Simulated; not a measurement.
# Angle-resolved view of the (111) face of fcc Pd (6-atom slab), part 3 of 3

Aim: the bands that angle-resolved photoemission would see on the (111) face of fcc Pd (6-atom slab), and the vacuum level.

DFT, PBE, plane-wave PAW, default files, scalar-relativistic (the session's first sound run).

So far, work function, upper face (eV): step 3 (relaxation) 5.24.

## 4. Bands by layer (continued)

Regions along c: top from 14.4 to 21.8 Å, middle from 9.9 to 14.4 Å.

States with weight above 0.08 nearest the zero at K of the zone, within the window kept, -6.8 to 4.0 eV (levels that the program groups as degenerate share a row):

| E (eV) | weight, total | weight, top | weight, middle |
| --- | --- | --- | --- |
| -2.22 | 2.00 | 0.98 | 0.03 |
| -2.19 | 1.00 | 0.50 | 0.00 |
| -2.19 | 1.00 | 0.49 | 0.01 |
| -1.49 | 2.00 | 0.53 | 0.93 |
| -1.42 | 1.00 | 0.03 | 0.94 |
| -1.24 | 2.00 | 0.94 | 0.11 |
| -0.44 | 2.00 | 0.79 | 0.42 |
| -0.35 | 1.00 | 0.43 | 0.15 |
| -0.22 | 2.00 | 0.41 | 1.18 |
| -0.17 | 1.00 | 0.39 | 0.21 |

States with weight above 0.08 nearest the zero at Γ of the zone, within the window kept, -6.8 to 4.0 eV (levels that the program groups as degenerate share a row):

| E (eV) | weight, total | weight, top | weight, middle |
| --- | --- | --- | --- |
| -2.05 | 1.00 | 0.38 | 0.23 |
| -1.22 | 2.00 | 0.20 | 1.61 |
| -1.12 | 2.00 | 0.78 | 0.45 |
| -0.90 | 2.00 | 0.85 | 0.29 |
| -0.77 | 1.00 | 0.32 | 0.35 |
| -0.54 | 2.00 | 0.58 | 0.84 |
| -0.22 | 2.00 | 0.96 | 0.08 |
| -0.07 | 2.00 | 0.66 | 0.69 |
| 0.79 | 1.00 | 0.46 | 0.08 |
| 1.27 | 1.00 | 0.40 | 0.19 |

States with weight above 0.08 nearest the zero at M of the zone, within the window kept, -6.8 to 4.0 eV (levels that the program groups as degenerate share a row):

| E (eV) | weight, total | weight, top | weight, middle |
| --- | --- | --- | --- |
| -0.41 | 1.00 | 0.47 | 0.06 |
| -0.34 | 1.00 | 0.34 | 0.33 |
| -0.12 | 1.00 | 0.28 | 0.45 |
| 0.02 | 1.00 | 0.07 | 0.87 |
| 0.06 | 1.00 | 0.29 | 0.41 |
| 0.09 | 1.00 | 0.30 | 0.40 |
| 0.14 | 1.00 | 0.44 | 0.13 |
| 0.21 | 1.00 | 0.22 | 0.56 |
| 0.36 | 1.00 | 0.50 | 0.00 |
| 0.37 | 1.00 | 0.49 | 0.02 |

The largest force component on a free atom is 0.022 eV/Å, so the atoms are at rest for these settings too. At the Fermi level the DOS is 14.10 states/eV a cell, and on the broadened curves Pd 4d holds 94 % of the total there.

## 5. With spin–orbit coupling

This step: DFT, PBE, plane-wave PAW, default files, with spin-orbit coupling.

Spin–orbit coupling splits and shifts levels of heavy atoms, so the bands are solved again with spinors.

Contents of input.yaml:

```yaml
crystal:
  lattice:
    - [2.7527666992, 0.0, 0.0]
    - [1.3763833496, 2.3839658922, 0.0]
    - [0.0, 0.0, 24.2381229898]
  atoms:
    - { symbol: Pd, position: [0.0, 0.0, 0.7362699301] }
    - { symbol: Pd, position: [0.3333333333, 0.3333333333, 0.6410141134] }
    - { symbol: Pd, position: [0.6666666667, 0.6666666667, 0.546365484] }
    - { symbol: Pd, position: [0.0, 0.0, 0.453634516] }
    - { symbol: Pd, position: [0.3333333333, 0.3333333333, 0.3589858866] }
    - { symbol: Pd, position: [0.6666666667, 0.6666666667, 0.2637300699] }
kpoints:
  mp_grid: { grid: [18, 18, 1] }
  band_path:
    path:
      - [0.6666666666667, 0.3333333333333, 0.0]
      - [0.0, 0.0, 0.0]
      - [0.5, 0.0, 0.0]
      - [0.6666666666667, 0.3333333333333, 0.0]
    npoints: 20
scf:
  occupations: { method: fermi_dirac, width: 0.05 }
  n_extra_bands: 16
hamiltonian:
  xc: pbe
  pseudopotentials: { kind: paw_fr }
output:
  forces: true
  write_potential: true
  volumetric_format: []
  fatbands: true
magnetization:
  noncollinear: true
  spin_orbit: true
```

Launch:

```
$ dft run input.yaml --threads 2 --pin off --max-ram 6144MiB --backend cpu --events-out ev --progress --plain --runs-dir out
```

Numbers of over 12 decimals in the logs are rounded to 6 here.

The log of the run:

```text
[...]
non-collinear run that drives no moment, with spin-orbit: no starting moment large enough to seed its density (crystal.atoms[].spin), no starting occupations that ask for one, no magnetisation constraint and no magnetic field, so the semilocal B_xc is pinned to zero
Crystal: 6 atoms, lattice volume = 159.063 Å³
Basis set: ecut = 420 eV, 3135 PW (Γ), exchange–correlation on 40×40×360 points (8 copies of the dense FFT grid, shifted against one another)
Bands: 124, of which v1, the nominal top of the filled ones, is band 108 counted from 1 (107 counted from 0)
Symmetry: 12 space group operations + 12 with time reversal
[...]
k-points: 37 of 324
Projection manifold: j_resolved (fully-relativistic pseudo-atomic orbitals)
[...]
SCF iter   1: F=—  HF=-41854.242922 eV  |F-HF|=—  |Δ(HF+E_count)|=         —  Δρ=1.19e-1  dr2=3.11e1  dr2_m=0.00e0 (ungated)  ethr=3.10e-3  |M|=0.00e0 ∫|m|=0.00e0 μB  |m|>n=0.0e0 m-floor=0.0e0 τ_xc=0.0e0  β_m=1.00  ⟨swp⟩=11.3  Hψ=13493  notcnv=0  defer=44
[...]
spin=Noncollinear: LDOS preconditioning applied to the charge; magnetization (m_x, m_y, m_z) channels mix plain (no charge-response kernel on spin).
SCF iter   2: F=—  HF=-41856.752502 eV  |F-HF|=—  |Δ(HF+E_count)|=    2.51e0  Δρ=1.47e-1  dr2=3.17e1  dr2_m=0.00e0 (ungated)  ethr=3.10e-3  |M|=0.00e0 ∫|m|=0.00e0 μB  |m|>n=0.0e0 m-floor=0.0e0 τ_xc=0.0e0  β_m=0.59  ⟨swp⟩=3.8  Hψ=6226  notcnv=0  defer=182
[...]
SCF iter  12: F=-41848.462162 eV  HF=-41848.462163 eV  |F-HF|=5.57e-8  |Δ(HF+E_count)|=   2.97e-7  Δρ=3.00e-6  dr2=6.59e-8  dr2_m=0.00e0 (ungated)  ethr=9.26e-11  |M|=0.00e0 ∫|m|=0.00e0 μB  |m|>n=0.0e0 m-floor=0.0e0 τ_xc=0.0e0  ⟨swp⟩=17.5  Hψ=19524  notcnv=0
SCF 1 converged in 12 iterations: F = -41848.462162 eV  dr2 = 6.59e-8
[...]
SCF converged after 12 iterations
Magnetization: |M| = 0.0000 μB,  M = (+0.0000, +0.0000, +0.0000) μB
Absolute magnetization: 0.0000 μB (∫|m|)
  site 0: m = (+0.0000, +0.0000, +0.0000) μB, |m| = 0.0000 μB  (R = 1.14 Å)
  site 1: m = (+0.0000, +0.0000, +0.0000) μB, |m| = 0.0000 μB  (R = 1.14 Å)
  site 2: m = (+0.0000, +0.0000, +0.0000) μB, |m| = 0.0000 μB  (R = 1.14 Å)
  site 3: m = (+0.0000, +0.0000, +0.0000) μB, |m| = 0.0000 μB  (R = 1.14 Å)
  site 4: m = (+0.0000, +0.0000, +0.0000) μB, |m| = 0.0000 μB  (R = 1.14 Å)
  site 5: m = (+0.0000, +0.0000, +0.0000) μB, |m| = 0.0000 μB  (R = 1.14 Å)
Free energy (F): -41848.462162 eV
[...]
Internal energy: -41848.349653 eV  (E = F + TS)
E sigma→0 (E₀):  -41848.405908 eV
Entropy (-TS):   -0.112509 eV (-18.752 meV/atom)
Fermi energy:    8.697081 eV
[...]
--- Forces (eV/Å), atoms counted from 1 ---
  atom   1  Pd    -0.00000000    -0.00000000     0.01617178
  atom   2  Pd     0.00000000    -0.00000000     0.00693901
  atom   3  Pd     0.00000000    -0.00000000     0.25747180
  atom   4  Pd     0.00000000     0.00000000    -0.25747180
  atom   5  Pd    -0.00000000     0.00000000    -0.00693901
  atom   6  Pd    -0.00000000     0.00000000    -0.01617178
  max |Σ_I F_I| component: 1.04e-17 eV/Å
--- Band table (eV; the first three rows and the last of 37) ---
  k-point 0: bands = [... 104 lower, 7.8934, 7.8934, 8.0555, 8.0555, 8.2568, 8.2568, 8.3884, 8.3884, ... 12 higher]
  k-point 1: bands = [... 104 lower, 7.9189, 7.9189, 8.1329, 8.1329, 8.1747, 8.1747, 8.2764, 8.2764, ... 12 higher]
  k-point 2: bands = [... 104 lower, 7.8064, 7.8064, 7.8967, 7.8967, 8.1581, 8.1581, 8.3436, 8.3436, ... 12 higher]
  k-point 36: bands = [... 104 lower, 8.4778, 8.4778, 8.5237, 8.5237, 14.8612, 14.8612, 14.9009, 14.9009, ... 12 higher]
```

Elapsed: 6.7 min, on 2 threads of Arm Neoverse V1, shared host; peak memory 1.5 GiB; 13 min of CPU time.

Numbers from this step:

- free energy: -41848.4622 eV
- energy at zero smearing: -41848.4059 eV
- smearing term TS: 0.1125 eV
- Fermi energy: 8.697 eV
- work function, upper face: 5.251 eV
- work function, lower face: 5.251 eV

Electronic bands along the path, in eV, zero at the Fermi level; # counts the bands kept:

| point | #43 | #44 | #49 | #50 | #51 | #52 | #63 | #64 |
| --- | --- | --- | --- | --- | --- | --- | --- | --- |
| K | -0.44 | -0.44 | -0.22 | -0.22 | -0.22 | -0.22 | 6.63 | 6.63 |
| halfway | -0.95 | -0.95 | -0.44 | -0.44 | -0.42 | -0.42 | 2.69 | 2.69 |
| Γ | -1.18 | -1.18 | -0.83 | -0.83 | -0.80 | -0.80 | 0.02 | 0.02 |
| halfway | -1.27 | -1.27 | -0.94 | -0.94 | -0.78 | -0.78 | 2.10 | 2.10 |
| M | 0.03 | 0.03 | 0.26 | 0.26 | 0.37 | 0.37 | 3.78 | 3.78 |
| halfway | -0.36 | -0.36 | -0.18 | -0.18 | 0.02 | 0.02 | 5.12 | 5.12 |
| K | -0.44 | -0.44 | -0.22 | -0.22 | -0.22 | -0.22 | 6.63 | 6.63 |

Side by side:

| quantity | this run | base run | difference |
| --- | --- | --- | --- |
| work function, upper face (eV) | 5.2508 | 5.2628 | -0.0120 |
| work function, lower face (eV) | 5.2508 | 5.2628 | -0.0120 |

Of the bands kept, 24 cross the Fermi level on this path (spinor bands, one electron each).

## 6. A slab without images along the normal

This step: DFT, PBE, plane-wave PAW, default files, scalar-relativistic.

Cutting the Coulomb interaction along the normal removes the images by another route.

Contents of input.yaml:

```yaml
crystal:
  lattice:
    - [2.7527666992, 0.0, 0.0]
    - [1.3763833496, 2.3839658922, 0.0]
    - [0.0, 0.0, 24.2381229898]
  atoms:
    - { symbol: Pd, position: [0.0, 0.0, 0.7362699301] }
    - { symbol: Pd, position: [0.3333333333, 0.3333333333, 0.6410141134] }
    - { symbol: Pd, position: [0.6666666667, 0.6666666667, 0.546365484] }
    - { symbol: Pd, position: [0.0, 0.0, 0.453634516] }
    - { symbol: Pd, position: [0.3333333333, 0.3333333333, 0.3589858866] }
    - { symbol: Pd, position: [0.6666666667, 0.6666666667, 0.2637300699] }
  periodic: [true, true, false]
kpoints:
  mp_grid: { grid: [18, 18, 1] }
scf:
  occupations: { method: fermi_dirac, width: 0.05 }
  n_extra_bands: 8
hamiltonian:
  xc: pbe
  pseudopotentials: { kind: paw }
output:
  forces: true
  write_potential: true
  volumetric_format: []
  dos:
    projected: true
    de: 0.05
    e_range: [-30, 12]
    method: { smearing: { sigma: 0.15, scheme: gaussian } }
```

The log of the run:

```text
Warning: crystal.periodic: the lattice vector that does not repeat stood 0.000° off the slab's normal, 24.238 Å along it as the deck builds it. The run solves the slab on a vector along the normal, 46.707 Å long, with every atom where it was (on the deck's vector they left 12.78 Å outside them, and the widest stretch free of ions among them is 2.31 Å). A fractional position that the run reports is one of the run's ce [...]
crystal.periodic: the lattice vector that does not repeat stood 0.000° off the slab's normal, 24.238 Å along it as the deck builds it. The run solves the slab on a vector along the normal, 46.707 Å long, with every atom where it was (on the deck's vector they left 12.78 Å outside them, and the widest stretch free of ions among them is 2.31 Å). A fractional position that the run reports is one of the run's cell, which [...]
[...]
Crystal: 6 atoms, lattice volume = 306.515 Å³
Basis set: ecut = 420 eV, 6007 PW (Γ), exchange–correlation on 40×40×640 points (8 copies of the dense FFT grid, shifted against one another)
Bands: 62, of which v1, the nominal top of the filled ones, is band 54 counted from 1 (53 counted from 0)
Symmetry: 12 space group operations
[...]
k-points: 37 of 324
[...]
SCF iter   1: F=—  HF=-41836.108623 eV  |F-HF|=—  |Δ(HF+E_count)|=         —  Δρ=1.25e-2  dr2=5.88e0  ethr=1.77e-3  ⟨swp⟩=22.1  Hψ=18359  notcnv=0  defer=4
[...]
SCF iter  11: F=-41836.037450 eV  HF=-41836.037450 eV  |F-HF|=1.03e-8  |Δ(HF+E_count)|=   2.70e-8  Δρ=1.98e-6  dr2=1.95e-8  ethr=9.26e-11  ⟨swp⟩=27.4  Hψ=26202  notcnv=0
SCF 1 converged in 11 iterations: F = -41836.037450 eV  dr2 = 1.95e-8
[...]
SCF converged after 11 iterations
Free energy (F): -41836.037450 eV
[...]
Internal energy: -41835.919714 eV  (E = F + TS)
E sigma→0 (E₀):  -41835.978582 eV
Entropy (-TS):   -0.117736 eV (-19.623 meV/atom)
Fermi energy:    -5.262807 eV
[...]
--- Forces (eV/Å), atoms counted from 1 ---
  atom   1  Pd     0.00000000     0.00000000     0.02229571
  atom   2  Pd     0.00000000    -0.00000000    -0.00284094
  atom   3  Pd     0.00000000     0.00000000     0.25515985
  atom   4  Pd     0.00000000    -0.00000000    -0.25515985
  atom   5  Pd     0.00000000     0.00000000     0.00284094
  atom   6  Pd    -0.00000000    -0.00000000    -0.02229571
  max |Σ_I F_I| component: 3.47e-18 eV/Å
--- Band table (eV; the first three rows and the last of 37) ---
  k-point 0: bands = [... 50 lower, -6.1627, -6.1627, -6.0368, -5.8037, -5.8037, -5.4864, -5.4864, -5.3308, ... 4 higher]
  k-point 1: bands = [... 50 lower, -6.3594, -6.1632, -6.0617, -5.8040, -5.7449, -5.6843, -5.4856, -5.3266, ... 4 higher]
  k-point 2: bands = [... 50 lower, -6.3864, -6.2321, -6.1632, -6.0625, -5.8068, -5.6021, -5.4844, -5.3150, ... 4 higher]
  k-point 36: bands = [... 50 lower, -5.6178, -5.4787, -5.4787, -5.4305, 0.9214, 0.9628, 0.9628, 1.3796, ... 4 higher]
  the weakly bound empty levels are not read free of the cell's end (no_gap_told)
```

It took 31 s on 2 threads; peak memory 0.81 GiB.

Numbers from this step:

- free energy: -41836.0375 eV
- energy at zero smearing: -41835.9786 eV
- smearing term TS: 0.1177 eV
- Fermi energy: -5.263 eV
- share of occupied states in no projected shell: 0.063 of the occupied states in the window
- work function, upper face: 5.263 eV
- work function, lower face: 5.263 eV

The DOS has structure finer than the step of the table below, so its rows give means over 0.5 eV, whole bins alone (the curve runs from -8.62 to 4.78 eV). Peaks (eV: height): total -4.22: 12.0, -2.42: 16.1, -0.12: 16.7; Pd 4d -4.22: 11.4, -2.42: 15.4, -0.12: 16.0; Pd 5p* 1.98: 1.90, 2.77: 1.83, 3.48: 1.83, 4.38: 1.84; Pd 5s -4.53: 0.0534.

* holds the states left over by the projection beside any projected weight of its own. Table of DOS by E, zero at the Fermi level; means over each step; values in states/eV/cell:

| E (eV) | total | Pd 4d | Pd 5p* | Pd 5s |
| --- | --- | --- | --- | --- |
| -7.5 | 0 | 0 | 0 | 0 |
| -7.0 | 0.0410 | 3.5e-4 | 0.0407 | 5.8e-7 |
| -6.5 | 0.231 | 0.00621 | 0.225 | 8.2e-6 |
| -6.0 | 0.460 | 0.0411 | 0.419 | 1.0e-4 |
| -5.5 | 0.792 | 0.221 | 0.569 | 0.00134 |
| -5.0 | 4.39 | 3.53 | 0.833 | 0.0281 |
| -4.5 | 10.5 | 9.56 | 0.852 | 0.0501 |
| -4.0 | 11.0 | 10.5 | 0.490 | 0.0315 |
| -3.5 | 9.58 | 9.28 | 0.293 | 0.00860 |
| -3.0 | 10.7 | 10.2 | 0.412 | 0.00541 |
| -2.5 | 15.1 | 14.4 | 0.619 | 0.00559 |
| -2.0 | 12.3 | 11.7 | 0.650 | 0.00401 |
| -1.5 | 12.1 | 11.4 | 0.666 | 0.00396 |
| -1.0 | 12.2 | 11.6 | 0.626 | 0.00378 |
| -0.5 | 12.6 | 11.9 | 0.648 | 0.00384 |
| 0.0 | 12.7 | 11.9 | 0.747 | 0.00338 |
| 0.5 | 2.35 | 1.47 | 0.877 | 0.00297 |
| 1.0 | 1.47 | 0.361 | 1.11 | 0.00169 |
| 1.5 | 1.56 | 0.323 | 1.24 | 0.00173 |
| 2.0 | 1.82 | 0.245 | 1.58 | 0.00101 |
| 2.5 | 1.56 | 0.179 | 1.38 | 7.9e-4 |
| 3.0 | 1.81 | 0.148 | 1.66 | 5.3e-4 |
| 3.5 | 1.70 | 0.109 | 1.59 | 3.5e-4 |
| 4.0 | 1.75 | 0.0886 | 1.66 | 2.4e-4 |
| 4.5 | 1.69 | 0.0702 | 1.62 | 1.8e-4 |

Maxima picked by a test of local sharpness, so broad peaks and shoulders can be missing; peaks within 0.45 eV of a curve's cut are left out. Valence peaks, by row:

| photon energy (eV) | binding energy (eV) | height (% of the maximum within 13 eV) | main shell | its share (%) |
| --- | --- | --- | --- | --- |
| 21.2 | 4.1 | 71.56 | Pd 4d | 99.88 |
| 21.2 | 2.4 | 100 | Pd 4d | 99.91 |
| 21.2 | 0.85 | 86.27 | Pd 4d | 99.89 |
| 21.2 | 0.3 | 95.6 | Pd 4d | 99.9 |
| 40.8 | 4.05 | 69.63 | Pd 4d | 99.98 |
| 40.8 | 2.35 | 100 | Pd 4d | 99.99 |
| 40.8 | 0.85 | 89.4 | Pd 4d | 99.98 |
| 40.8 | 0.3 | 97.22 | Pd 4d | 99.98 |
| 600 | 4.1 | 71.79 | Pd 4d | 99.87 |
| 600 | 2.4 | 100 | Pd 4d | 99.91 |
| 600 | 0.85 | 85.91 | Pd 4d | 99.9 |
| 600 | 0.25 | 95.42 | Pd 4d | 99.9 |
| 1487 | 4.1 | 72.02 | Pd 4d | 99.76 |
| 1487 | 2.4 | 100 | Pd 4d | 99.83 |
| 1487 | 0.85 | 85.6 | Pd 4d | 99.8 |
| 1487 | 0.25 | 95.3 | Pd 4d | 99.82 |
| 5415 | 4.1 | 72.3 | Pd 4d | 99.12 |
| 5415 | 2.4 | 100 | Pd 4d | 99.43 |
| 5415 | 0.85 | 85.49 | Pd 4d | 99.34 |
| 5415 | 0.25 | 95.27 | Pd 4d | 99.38 |

The planar mean, electrostatic potential oscillates, so the rows of the table below give means over windows of 2.26 Å about each position, cut where the curve ends. Its maxima inside the range that stand out by 2 % of the span (Å: eV): 7.6: 1.29, 9.8: 0.946, 12.1: 0.704, 14.4: 0.971, 16.6: 1.27. Its minima: 6.4: -18.5, 8.8: -18.5, 10.9: -18.5, 13.3: -18.6, 15.5: -18.4, 17.8: -18.4.

From the Fermi level. Table of planar mean, electrostatic potential by z; means over each step:

| z (Å) | planar mean, electrostatic potential (eV) |
| --- | --- |
| 1.13 | 5.26 |
| 3.39 | 5.21 |
| 5.65 | -5.38 |
| 7.91 | -8.01 |
| 10.17 | -8.20 |
| 12.43 | -8.64 |
| 14.69 | -8.19 |
| 16.95 | -7.91 |
| 19.21 | 0.591 |
| 21.47 | 5.25 |
| 23.73 | 5.26 |
| 25.99 | 5.26 |
| 28.25 | 5.26 |
| 30.51 | 5.26 |
| 32.77 | 5.26 |
| 35.03 | 5.26 |
| 37.29 | 5.26 |
| 39.55 | 5.26 |
| 41.81 | 5.26 |
| 44.07 | 5.26 |
| 46.33 | 5.26 |

Spectra as before, but with a recipe of its own (widths, and in some runs the light), which changes peak heights and what is resolved: Gaussian 0.35 eV, Lorentzian 0.05 eV plus 0.05 times the binding energy, unpolarised light, analyser at 54.7°, emission 0° from the normal, Fermi edge at 20 K; some photon energies differ too.

Side by side:

| quantity | this run | base run | difference |
| --- | --- | --- | --- |
| DOS at the Fermi level (states/eV/cell) | 14.098 | 14.098 | -1.0e-4 |

The work function move by 0.00 eV at most against the base run, and the converged energy is the same to the last digits.

## 7. Results

```json
{
 "work function": "5.26 eV",
 "states held at the top": "-0.22 eV at Γ (48 % on each face); 0.36 eV at M (50 % on each face); 0.37 eV at M (49 % on each face); -1.24 eV at K (47 % on each face)",
 "Pd 4d centre of the filled part above −10 eV, from the plotted curve, layer 1": "-2.07 eV",
 "Pd 4d centre of the filled part above −10 eV, from the plotted curve, layer 3": "-2.58 eV",
 "Pd 4d centre of the filled part above −10 eV, from the plotted curve, middle": "-2.58 eV"
}
```

The Fermi level of the (111) face of fcc Pd (6-atom slab) lies 5.26 eV below the vacuum. 8 levels of weight over 0.3 between −3.0 and 3.0 eV at the labelled points keep to the outer layers (over 36 % in the top region, under 6 % in the middle), as surface states do (in so thin a slab a quantum-well level with a node in the middle can look the same); of these the nearest to the zero is at -0.22 eV (Γ). With spin-orbit coupling on, the work function stays within 0.02 eV. With Coulomb interaction cut along the normal, the work function stays within 0.02 eV. Small or evenly spaced maxima in the DOS and spectra can be ripples of the k-mesh or the slab's few quantum-well levels. The slab's own atoms span 11.5 Å, so bulk bands appear as a few quantum-well levels, and states of the two faces can mix.

[Logs are printed without paths, hosts, clocks, repeated set-up lines and the standing remarks that a program may print on its own settings, such as how far it seeks lower states.]

[Hosts, paths, dates, database ids (printed as entryN), source tags and the programs' standing remarks are cut or masked in the printed files.]

[Maps of the electrostatic potential energy from the program leave out the sawtooth potential of an applied field or a dipole correction, so their vacuum need not be flat; work functions include it.]
